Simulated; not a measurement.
# Band gap of AlH3 (R-3c) from density functionals to GW

Aim: the gap of AlH3 (R-3c) at several levels of theory on one structure, with the time that each takes.

Method: density functionals, hybrids and G0W0, plane waves, PAW.

### Step 1. The structure

It takes space group R-3c (No. 167, trigonal). The conventional cell has a = 4.449 Å, b = 4.449 Å, c = 11.804 Å, α = 90.00°, β = 90.00°, γ = 120.00°. Nearest to Al lie 6 H at 1.72 Å. Nearest to H lie 2 Al at 1.72 Å. Farther neighbours are not listed.

The cell and positions come from the Crystallography Open Database and are kept as given unless a step says otherwise. The default PAW set here is soft_2. Its files were made with PBE.

### Step 2. LDA on the 6×6×6 mesh

This step: DFT, LDA, plane waves, PAW.

input.yaml

```yaml
crystal:
  lattice:
    - [2.22465, 1.2844022764, 3.9345666667]
    - [-2.22465, 1.2844022764, 3.9345666667]
    - [0.0, -2.5688045527, 3.9345666667]
  atoms:
    - { symbol: Al, position: [0.0, 0.0, 0.0] }
    - { symbol: Al, position: [0.5, 0.5, 0.5] }
    - { symbol: H, position: [0.878, 0.622, 0.25] }
    - { symbol: H, position: [0.25, 0.878, 0.622] }
    - { symbol: H, position: [0.622, 0.25, 0.878] }
    - { symbol: H, position: [0.122, 0.378, 0.75] }
    - { symbol: H, position: [0.75, 0.122, 0.378] }
    - { symbol: H, position: [0.378, 0.75, 0.122] }
kpoints:
  mp_grid: { grid: [6, 6, 6] }
  band_path:
    path:
      - [0.0, 0.0, 0.0]
      - [0.5, 0.5, 0.5]
      - [0.76229103, 0.23770897, 0.5]
      - [0.5, -0.23770897, 0.23770897]
      - [0.5, 0.0, 0.0]
      - [0.36885449, -0.36885449, 0.0]
      - [0.63114551, 0.0, 0.36885449]
      - [0.5, 0.0, 0.5]
      - [0.565572755, 0.0, 0.434427245]
    npoints: 1
hamiltonian:
  xc: lda
scf:
  occupations: { method: fixed }
  n_extra_bands: 6
output:
  eigenvalues: true
  forces: true
  stress: true
```

Started as:

```console
$ dft run input.yaml --threads 3 --pin off --max-ram 64512MiB --backend cuda --events-out ev --progress --plain --runs-dir out --devices 1 --max-vram 24GiB  # rebuilt from the run's record
```

Numbers of over 12 decimals in the logs are rounded to 6 here.

The log of the run:

```text
scf.n_extra_bands = 6 over 6 filled bands (N_el = 12.0): the run solves 12 bands
GPUs: using 1 of 1 available (devices: 1).
Engine: dft, x86_64-unknown-linux-gnu
Pseudopotentials: kind: paw
Pseudopotential: Al, paw, valence charge 3, recommended cutoff 420 eV (normal), Al.paw
Pseudopotential: H, paw, valence charge 1, recommended cutoff 420 eV (normal), H.paw
Functional definition: SPW92
  exchange = slater_x
  correlation = pw_c
device memory: the entry about to start is reckoned to put 0.9 GiB on a device that reports 69.4 GiB free (of which the cap on the GPU budget leaves the run 24.0 GiB)
GPU FFT provider: cuFFT
GPU libraries: cuBLAS 13.8.2, cuFFT 12.4.0, cuSOLVER 12.3.4
Crystal: 8 atoms, lattice volume = 67.454 Å³
Basis set: ecut = 420 eV, 1309 PW (Γ)
Bands: 12, of which v1, the nominal top of the filled ones, is band 6 counted from 1 (5 counted from 0)
Symmetry: 12 space group operations
Space group: R-3c (ITA 167), of the structure as read, at distance tolerance 4.1e-5 Å
k-points: 32 of 216
Non-local potential: Al, projectors of the file, l = 0: 2, l = 1: 2, l = 2: 1
Non-local potential: H, projectors of the file, l = 0: 2, l = 1: 1
PAW form: soft (Blöchl's): semilocal exchange-correlation on the pseudo side does not see the compensation charge
PAW frozen core: Al, regenerated for the run's functional, and the local potential with it (the file was generated under x = pbe(κ = 0.804, μ = 0.219515), c = pbe(β = 0.066725))
PAW one-centre angular grid: Al, 110 points (default); XC on 64 Gauss nodes
PAW one-centre angular grid: H, 110 points (default); XC on 64 Gauss nodes
Initial density: superposition of atomic densities (neutral atoms: chi_scale 0, normalization atom), corrected by the library's trained network
Initial wavefunctions: pseudopotential atomic-orbital guess
GPU buffer pool allocated for 32768 grid points (all kernels)
GPU transforms: local potential and band sums: pruned to the plane-wave sphere, on 32×32×32
Functional: x = slater, c = lda
SCF iter   1: F=—  HF=-1119.662501 eV  |F-HF|=—  |Δ(HF+E_count)|=         —  Δρ=1.25e-2  dr2=7.09e-2  ethr=1.77e-3  ⟨swp⟩=4.7  Hψ=2155  notcnv=0  defer=108
preconditioner: auto → none  [insulator: Δε(μ)=1.818 eV  Ē_g=10.081 eV  n_scr=14 (ndim 8)  ℏωp=15.7 eV  f_vac=0.000  ε∞_Penn≈3.4]
SCF iter   2: F=—  HF=-1119.637705 eV  |F-HF|=—  |Δ(HF+E_count)|=   2.48e-2  Δρ=4.09e-3  dr2=7.55e-3  ethr=5.90e-4  ⟨swp⟩=1.9  Hψ=672  notcnv=0  defer=70
SCF iter   3: F=—  HF=-1119.634847 eV  |F-HF|=—  |Δ(HF+E_count)|=   2.86e-3  Δρ=1.70e-4  dr2=2.07e-5  ethr=6.29e-5  ⟨swp⟩=3.0  Hψ=603  notcnv=0  defer=117
SCF iter   4: F=—  HF=-1119.634854 eV  |F-HF|=—  |Δ(HF+E_count)|=   7.83e-6  Δρ=2.88e-5  dr2=2.87e-7  ethr=1.73e-7  ⟨swp⟩=2.0  Hψ=576  notcnv=0  defer=42
iter 5 did not close the SCF: its close was put off for the readings that it lacked (scf_convergence_deferred on its scf_iter line)
SCF iter   5: F=-1119.634854 eV  HF=-1119.634854 eV  |F-HF|=2.06e-9  |Δ(HF+E_count)|=   4.64e-8  Δρ=3.22e-6  dr2=3.63e-9  ethr=2.39e-9  ⟨swp⟩=2.0  Hψ=544  notcnv=0  defer=42
SCF iter   6: F=-1119.634854 eV  HF=-1119.634854 eV  |F-HF|=6.14e-12  |Δ(HF+E_count)|=   2.02e-9  Δρ=1.59e-7  dr2=7.85e-12  ethr=3.02e-11  ⟨swp⟩=6.7  Hψ=2482  notcnv=0
SCF 1 converged in 6 iterations: F = -1119.634854 eV  dr2 = 7.85e-12
[...]
device memory: the entry about to start is reckoned to put 0.4 GiB on a device that reports 69.4 GiB free (of which the cap on the GPU budget leaves the run 24.0 GiB)
NSCF: frozen V_eff on 9 k-points, pencils in batches of 32, up to order 56
SCF converged after 6 iterations
Free energy (F): -1119.634854 eV
Harris-Foulkes:  -1119.634854 eV  (|F-HF|=6.14e-12)
Internal energy: -1119.634854 eV  (E = F + TS)
E sigma→0 (E₀):  -1119.634854 eV
Fermi energy:    1.037565 eV
--- Per-component energies (eV) ---
  E_band       = -26.373467
  E_kinetic    = 130.276688
  E_local      = -91.369434  (includes V_loc(G=0)·N_el)
  E_nonlocal   = 29.137830
  E_hartree    = 22.797165
  E_xc         = -132.074377
  E_vxc        = -128.401188  (∫ρ·V_xc dr)
  E_paw        = -889.347042  (= ΣΔE_a)
  E_vpaw       = -11.604328  (= ΣTr[D̂ρ^β])
  E_aug_tail   = -0.007367  (compensation charges beyond the density's cutoff)
  E_ewald      = -189.159750
  E_core_change = 0.111433  (= ΣΔE_core)
  E_smearing   = -0.000000  (= −TS)
  E_closure    = -0.000000  (closes the sum)
  Σ components = -1119.634854   (vs F -1119.634854, Δ=0.00e0)
--- Forces (eV/Å), atoms counted from 1 ---
  atom   1  Al    -0.00000000    -0.00000000    -0.00000000
  atom   2  Al     0.00000000    -0.00000000    -0.00000000
  atom   3  H      0.06816108    -0.00000000     0.00000000
  atom   4  H     -0.03408054     0.05902923    -0.00000000
  atom   5  H     -0.03408054    -0.05902923     0.00000000
  atom   6  H     -0.06816108    -0.00000000     0.00000000
  atom   7  H      0.03408054    -0.05902923     0.00000000
  atom   8  H      0.03408054     0.05902923    -0.00000000
  max |Σ_I F_I| component: 1.39e-17 eV/Å
--- Stress (GPa, compression-positive) ---
       -1.200538      -0.000000       0.000000
        0.000000      -1.200538      -0.000000
        0.000000      -0.000000      -1.639731
  P = ⅓ Tr σ = -1.3469 GPa (-13.469 kbar)
--- Band table (eV; the first three rows and the last of 32) ---
  k-point 0: bands = [... 2 lower, -0.7451, -0.7451, 0.9853, 0.9853, 2.9992, 6.6505, 6.7336, 6.7336, ... 2 higher]
  k-point 1: bands = [... 2 lower, -1.2257, -0.8033, 0.6287, 0.7942, 3.6509, 6.2914, 6.5358, 7.0339, ... 2 higher]
  k-point 2: bands = [... 2 lower, -0.9979, -0.8282, -0.0343, 0.2296, 4.3261, 5.3757, 7.1826, 7.7119, ... 2 higher]
  k-point 31: bands = [... 2 lower, -0.2342, -0.2342, -0.2342, -0.2342, 5.5889, 5.5889, 9.2020, 9.2020, ... 2 higher]
```

Run time: 5 s. Hardware: 1 × NVIDIA H100 80GB HBM3 (shared by 3 runs) with 3 threads of AMD EPYC 7R13 (Zen 3), shared host; peak memory 0.87 GiB; 4.8 s of CPU time.

This step gave:

- pressure: -1.347 GPa
- gap: 1.954 eV
- valence top at: k = (0.566, 0.000, 0.434)
- conduction bottom at: Γ
- least direct gap: 2.014 eV

Over mesh and listed points the gap is 1.954 eV, from k = (0.566, 0.000, 0.434) to k = Γ. The least direct gap found is 2.014 eV, at k = Γ. On the 6×6×6 mesh alone the same run gives 1.962 eV, so that mesh misses an edge of LDA: 1.962 − 1.954 = +0.008 eV.

### Step 3. r2SCAN on the 6×6×6 mesh

Levels along a band path and on the mesh show where this functional puts the band edges.

This step: DFT, r2SCAN, plane waves, PAW.

Edit input.yaml of step 2 so:

```diff
@@ -18,16 +18,10 @@
     path:
-      - [0.0, 0.0, 0.0]
-      - [0.5, 0.5, 0.5]
-      - [0.76229103, 0.23770897, 0.5]
-      - [0.5, -0.23770897, 0.23770897]
-      - [0.5, 0.0, 0.0]
-      - [0.36885449, -0.36885449, 0.0]
-      - [0.63114551, 0.0, 0.36885449]
-      - [0.5, 0.0, 0.5]
-      - [0.565572755, 0.0, 0.434427245]
-    npoints: 1
+      - [[0.0, 0.0, 0.0], [0.5, 0.5, 0.5], [0.76229103, 0.23770897, 0.5]]
+      - [[0.5, -0.23770897, 0.23770897], [0.5, 0.0, 0.0], [0.0, 0.0, 0.0], [0.36885449, -0.36885449, 0.0]]
+      - [[0.63114551, 0.0, 0.36885449], [0.5, 0.0, 0.5], [0.0, 0.0, 0.0]]
+    npoints: 10
 hamiltonian:
-  xc: lda
+  xc: r2scan
 scf:
-  occupations: { method: fixed }
+  occupations: { method: fermi_dirac, width: 0.02 }
   n_extra_bands: 6
@@ -37 +31,5 @@
   stress: true
+  write_density: true
+  write_potential: true
+  elf: true
+  volumetric_format: npy
```

The log of the run:

```text
[...]
GPUs: using 1 of 1 available (devices: 1).
[...]
GPU FFT provider: cuFFT
GPU libraries: cuBLAS 13.8.2, cuFFT 12.4.0, cuSOLVER 12.3.4
Crystal: 8 atoms, lattice volume = 67.454 Å³
Basis set: ecut = 500 eV, 1701 PW (Γ), exchange–correlation on 144×144×144 points (64 copies of the dense FFT grid, shifted against one another)
Bands: 12, of which v1, the nominal top of the filled ones, is band 6 counted from 1 (5 counted from 0)
Symmetry: 12 space group operations
[...]
k-points: 32 of 216
[...]
GPU buffer pool allocated for 46656 grid points (all kernels)
[...]
SCF iter   1: F=—  HF=-1177.012520 eV  |F-HF|=—  |Δ(HF+E_count)|=         —  Δρ=4.09e-3  dr2=1.14e-2  dr2_τ=3.12e-2  ethr=1.77e-3  ⟨swp⟩=6.8  Hψ=2866  notcnv=0
[...]
atom   3  H     -0.03351195     0.00000000     0.00000000
  atom   4  H      0.01675598    -0.02902220     0.00000000
  atom   5  H      0.01675598     0.02902220    -0.00000000
  atom   6  H      0.03351195     0.00000000    -0.00000000
  atom   7  H     -0.01675598     0.02902220    -0.00000000
  atom   8  H     -0.01675598    -0.02902220     0.00000000
  max |Σ_I F_I| component: 1.39e-17 eV/Å
--- Stress (GPa, compression-positive) ---
       -0.948261       0.000000      -0.000000
        0.000000      -0.948261       0.000000
        0.000000       0.000000      -0.904504
  P = ⅓ Tr σ = -0.9337 GPa (-9.337 kbar)
--- Band table (eV; the first three rows and the last of 32) ---
  k-point 0: bands = [... 2 lower, -1.0294, -1.0294, 0.6783, 0.6783, 3.7252, 7.3563, 7.4029, 7.4029, ... 2 higher]
  k-point 1: bands = [... 2 lower, -1.4911, -1.0799, 0.3479, 0.4992, 4.3290, 6.9753, 7.2025, 7.7272, ... 2 higher]
  k-point 2: bands = [... 2 lower, -1.2522, -1.0938, -0.2879, -0.0292, 5.0045, 6.0607, 7.8545, 8.3670, ... 2 higher]
  k-point 31: bands = [... 2 lower, -0.4932, -0.4932, -0.4932, -0.4932, 6.3368, 6.3368, 9.8991, 9.8991, ... 2 higher]
[key lines of the parts left out:]
SCF converged after 7 iterations
Free energy (F): -1177.042497 eV
Fermi energy:    2.276427 eV
```

The job ended after 8.7 s (1 × NVIDIA H100 80GB HBM3 (shared by 3 runs) with 3 threads; peak memory 1 GiB; 8.8 s of CPU time).

This step gave:

- pressure: -0.9337 GPa
- filled bands: 6
- gap: 2.944 eV
- valence top at: k = (0.566, 0.000, 0.434)
- conduction bottom at: Γ
- least direct gap: 3.047 eV

Over mesh and path the gap is 2.944 eV, from k = (0.566, 0.000, 0.434) to k = Γ. The least direct gap found is 3.047 eV, at k = Γ. On the 6×6×6 mesh alone the same run gives 2.962 eV, so that mesh misses an edge of r2SCAN: 2.962 − 2.944 = +0.018 eV. r2SCAN against LDA: 2.944 − 1.954 = +0.990 eV. The runs also differ in plane-wave cutoff (420 eV and 500 eV), so how much of this comes from the functional alone is not known.

### Step 4. HSE06 on the 4×4×4 mesh

HSE06 mixes in a quarter of exact exchange at short range.

This step: DFT, HSE06, plane waves, PAW.

input.yaml

```yaml
crystal:
  lattice:
    - [2.22465, 1.2844022764, 3.9345666667]
    - [-2.22465, 1.2844022764, 3.9345666667]
    - [0.0, -2.5688045527, 3.9345666667]
  atoms:
    - { symbol: Al, position: [0.0, 0.0, 0.0] }
    - { symbol: Al, position: [0.5, 0.5, 0.5] }
    - { symbol: H, position: [0.878, 0.622, 0.25] }
    - { symbol: H, position: [0.25, 0.878, 0.622] }
    - { symbol: H, position: [0.622, 0.25, 0.878] }
    - { symbol: H, position: [0.122, 0.378, 0.75] }
    - { symbol: H, position: [0.75, 0.122, 0.378] }
    - { symbol: H, position: [0.378, 0.75, 0.122] }
kpoints:
  mp_grid: { grid: [4, 4, 4] }
  band_path:
    path:
      - [0.0, 0.0, 0.0]
      - [0.5, 0.5, 0.5]
      - [0.76229103, 0.23770897, 0.5]
      - [0.5, -0.23770897, 0.23770897]
      - [0.5, 0.0, 0.0]
      - [0.36885449, -0.36885449, 0.0]
      - [0.63114551, 0.0, 0.36885449]
      - [0.5, 0.0, 0.5]
      - [0.565572755, 0.0, 0.434427245]
    npoints: 1
hamiltonian:
  xc: hse06
scf:
  occupations: { method: fixed }
  n_extra_bands: 6
output:
  eigenvalues: true
```

The log of the run:

```text
[...]
GPUs: using 1 of 1 available (devices: 1).
[...]
davidson cushion auto → on  (no smearing: the cushion is to keep the highest requested band from converging to the state above it; pin scf.eigensolver.cushion to override)
[...]
GPU FFT provider: cuFFT
GPU libraries: cuBLAS 13.8.2, cuFFT 12.4.0, cuSOLVER 12.3.4
Crystal: 8 atoms, lattice volume = 67.454 Å³
Basis set: ecut = 420 eV, 1309 PW (Γ)
[...]
Fermi energy:    0.346309 eV
[...]
--- Band table (eV; the first three rows and the last of 13) ---
  k-point 0: bands = [... 2 lower, -1.5946, -1.5946, 0.2535, 0.2535, 3.7600, 7.4787, 7.5859, 7.5859, ... 2 higher]
  k-point 1: bands = [... 2 lower, -2.0024, -1.6749, -0.4469, -0.1915, 4.8199, 6.6520, 7.5296, 8.0555, ... 2 higher]
  k-point 2: bands = [... 2 lower, -1.5137, -1.5137, -1.1173, -1.1173, 5.5023, 5.5023, 9.2978, 9.2978, ... 2 higher]
  k-point 12: bands = [... 2 lower, -1.0129, -1.0129, -1.0129, -1.0129, 6.4549, 6.4549, 10.0926, 10.0926, ... 2 higher]
[key lines of the parts left out:]
Free energy (F): -1171.401717 eV
```

Wall time 11 s (1 × NVIDIA H100 80GB HBM3 (shared by 3 runs) with 3 threads); peak memory 1.1 GiB.

This step gave:

```yaml
gap: 3.391 eV
valence_top_at: k = (0.566, 0.000, 0.434)
conduction_bottom_at: Γ
least_direct_gap: 3.506 eV
exact_exchange_fraction: 0.25
```

Over mesh and listed points the gap is 3.391 eV, from k = (0.566, 0.000, 0.434) to k = Γ. The least direct gap found is 3.506 eV, at k = Γ. On the 4×4×4 mesh alone the same run gives 3.414 eV, so that mesh misses an edge of HSE06: 3.414 − 3.391 = +0.023 eV. HSE06 against LDA: 3.391 − 1.954 = +1.437 eV. The runs also differ in mesh (6×6×6 and 4×4×4), so how much of this comes from the functional alone is not known.

### Step 5. PBE0 on the 4×4×4 mesh

PBE0 mixes in a quarter of exact exchange at all distances.

This step: DFT, PBE0, plane waves, PAW.

Edit input.yaml of step 4 so:

```diff
@@ -29,3 +29,3 @@
 hamiltonian:
-  xc: hse06
+  xc: pbe0
 scf:
```

The log of the run:

```text
[...]
GPUs: using 1 of 1 available (devices: 1).
[...]
GPU FFT provider: cuFFT
GPU libraries: cuBLAS 13.8.2, cuFFT 12.4.0, cuSOLVER 12.3.4
Crystal: 8 atoms, lattice volume = 67.454 Å³
Basis set: ecut = 420 eV, 1309 PW (Γ)
Bands: 12, of which v1, the nominal top of the filled ones, is band 6 counted from 1 (5 counted from 0)
Symmetry: 12 space group operations
[...]
k-points: 13 of 64
[...]
Fermi energy:    -0.036245 eV
[...]
--- Band table (eV; the first three rows and the last of 13) ---
  k-point 0: bands = [... 2 lower, -1.9854, -1.9854, -0.1261, -0.1261, 4.1080, 7.8322, 7.9504, 7.9504, ... 2 higher]
  k-point 1: bands = [... 2 lower, -2.3987, -2.0690, -0.8357, -0.5767, 5.1742, 7.0052, 7.8858, 8.4178, ... 2 higher]
  k-point 2: bands = [... 2 lower, -1.9094, -1.9094, -1.5155, -1.5155, 5.8506, 5.8506, 9.6674, 9.6674, ... 2 higher]
  k-point 12: bands = [... 2 lower, -1.4078, -1.4078, -1.4078, -1.4078, 6.8056, 6.8056, 10.4701, 10.4701, ... 2 higher]
[key lines of the parts left out:]
Free energy (F): -1171.776181 eV
```

Run time: 11 s. Hardware: 1 × NVIDIA H100 80GB HBM3 (shared by 3 runs) with 3 threads; peak memory 1.1 GiB; 18 s of CPU time.

Numbers from this step:

* gap: 4.122 eV
* valence top at: k = (0.566, 0.000, 0.434)
* conduction bottom at: Γ
* least direct gap: 4.234 eV
* exact-exchange fraction: 0.25

Over mesh and listed points the gap is 4.122 eV, from k = (0.566, 0.000, 0.434) to k = Γ. The least direct gap found is 4.234 eV, at k = Γ. On the 4×4×4 mesh alone the same run gives 4.144 eV, so that mesh misses an edge of PBE0: 4.144 − 4.122 = +0.022 eV. PBE0 against HSE06: 4.122 − 3.391 = +0.731 eV, with the same mesh, files and cutoff, and both edges at the same k points.

### Step 6. G0W0@r2SCAN, 4×4×4 mesh, 605 empty bands, screening to 250 eV

G0W0 replaces the xc potential by a self-energy built once from the orbitals of the start. Levels are corrected in the window of bands that the input names, at points of the mesh.

This step: G0W0 on r2SCAN, plane waves, PAW.

input.yaml

```yaml
crystal:
  lattice:
    - [2.22465, 1.2844022764, 3.9345666667]
    - [-2.22465, 1.2844022764, 3.9345666667]
    - [0.0, -2.5688045527, 3.9345666667]
  atoms:
    - { symbol: Al, position: [0.0, 0.0, 0.0] }
    - { symbol: Al, position: [0.5, 0.5, 0.5] }
    - { symbol: H, position: [0.878, 0.622, 0.25] }
    - { symbol: H, position: [0.25, 0.878, 0.622] }
    - { symbol: H, position: [0.622, 0.25, 0.878] }
    - { symbol: H, position: [0.122, 0.378, 0.75] }
    - { symbol: H, position: [0.75, 0.122, 0.378] }
    - { symbol: H, position: [0.378, 0.75, 0.122] }
kpoints:
  mp_grid: { grid: [4, 4, 4] }
hamiltonian:
  xc: r2scan
scf:
  occupations: { method: fixed }
gw:
  n_empty_bands: 605
  ecut_chi: 250.0
  qp_bands: [v2, c2]
  qp_kpoints: band_edges
  screening: { model: contour_deformation }
```

The log of the run:

```text
GPUs: using 1 of 1 available (devices: 1).
[...]
GPU FFT provider: cuFFT
GPU libraries: cuBLAS 13.8.2, cuFFT 12.4.0, cuSOLVER 12.3.4
Crystal: 8 atoms, lattice volume = 67.454 Å³
Basis set: ecut = 500 eV, 1701 PW (Γ), exchange–correlation on 144×144×144 points (64 copies of the dense FFT grid, shifted against one another)
Bands: 14, of which v1, the nominal top of the filled ones, is band 6 counted from 1 (5 counted from 0)
[...]
1     8      6.5135    -5.5211    -3.9072    -9.9362  0.8170     7.0239     7.0215  root
[...]
12     5     -0.4932   -16.2520     2.2976   -12.6168  0.7783    -1.8544    -1.8307  root
    12     6     -0.4932   -16.2520     2.2976   -12.6168  0.7783    -1.8544    -1.8307  root
    12     7      6.3367    -5.7619    -3.9103   -10.1770  0.8177     6.8438     6.8415  root
    12     8      6.3367    -5.7619    -3.9103   -10.1770  0.8177     6.8438     6.8415  root
[key lines of the parts left out:]
SCF converged after 6 iterations
Free energy (F): -1177.041654 eV
Fermi energy:    0.759845 eV
```

Elapsed: 17 s, on 1 × NVIDIA H100 80GB HBM3 (shared by 3 runs) with 3 threads; peak memory 2.2 GiB.

Numbers from this step:

```
bands summed                                    : 611
RPA ε∞ on this mesh (eigenvalues)               : 3.648, 3.648, 3.800
plane waves in the screening matrix             : 587
G0W0 gap over the corrected points              : 4.848 eV
k of the valence top                            : 0, -0.5, -0.5
k of the conduction bottom                      : 0, 0, 0
starting gap on the mesh                        : 2.965 eV
Z at the valence top                            : 0.7908
Z at the conduction bottom                      : 0.8176
least direct G0W0 gap over the corrected points : 4.958 eV
```

Over 11 of 13 irreducible mesh points the G0W0 gap is 4.848 eV, from k = (0.000, -0.500, -0.500) to k = Γ. The r2SCAN gap of this run on the mesh is 2.965 eV. Other states bound it: the two that bound the G0W0 gap lie 2.973 eV apart in r2SCAN, so state for state the correction is 4.848 − 2.973 = +1.875 eV, while gap against gap it is 4.848 − 2.965 = +1.883 eV.

(Part 1 of 2 ends here.)

[Paths, hosts, dates, memory and timing lines, banners, echoed tables and standing remarks are left out of the program output.]

[Logs are printed without paths, hosts, clocks, repeated set-up lines and the standing remarks that a program may print on its own settings, such as how far it seeks lower states.]

[Runs of the session that timed out or met a known fault of the program may be left out.]

[Cells called generated may have been cut or substituted from an entry of the Crystallography Open Database or the Materials Project.]

[Hosts, paths, dates, database ids (printed as entryN), source tags and the programs' standing remarks are cut or masked in the printed files.]

[Where an RPA ε∞ is given, it is that of the G0W0 mesh and is not shown converged in it. Names of k-points follow the symmetry that the program found, which can be lower than the space group named. Band edges on a path are those of the sampled points; other points can move an edge, and change direct to indirect where valleys lie close.]

[Hybrid gaps are those of their k-mesh and are not shown converged in it.]
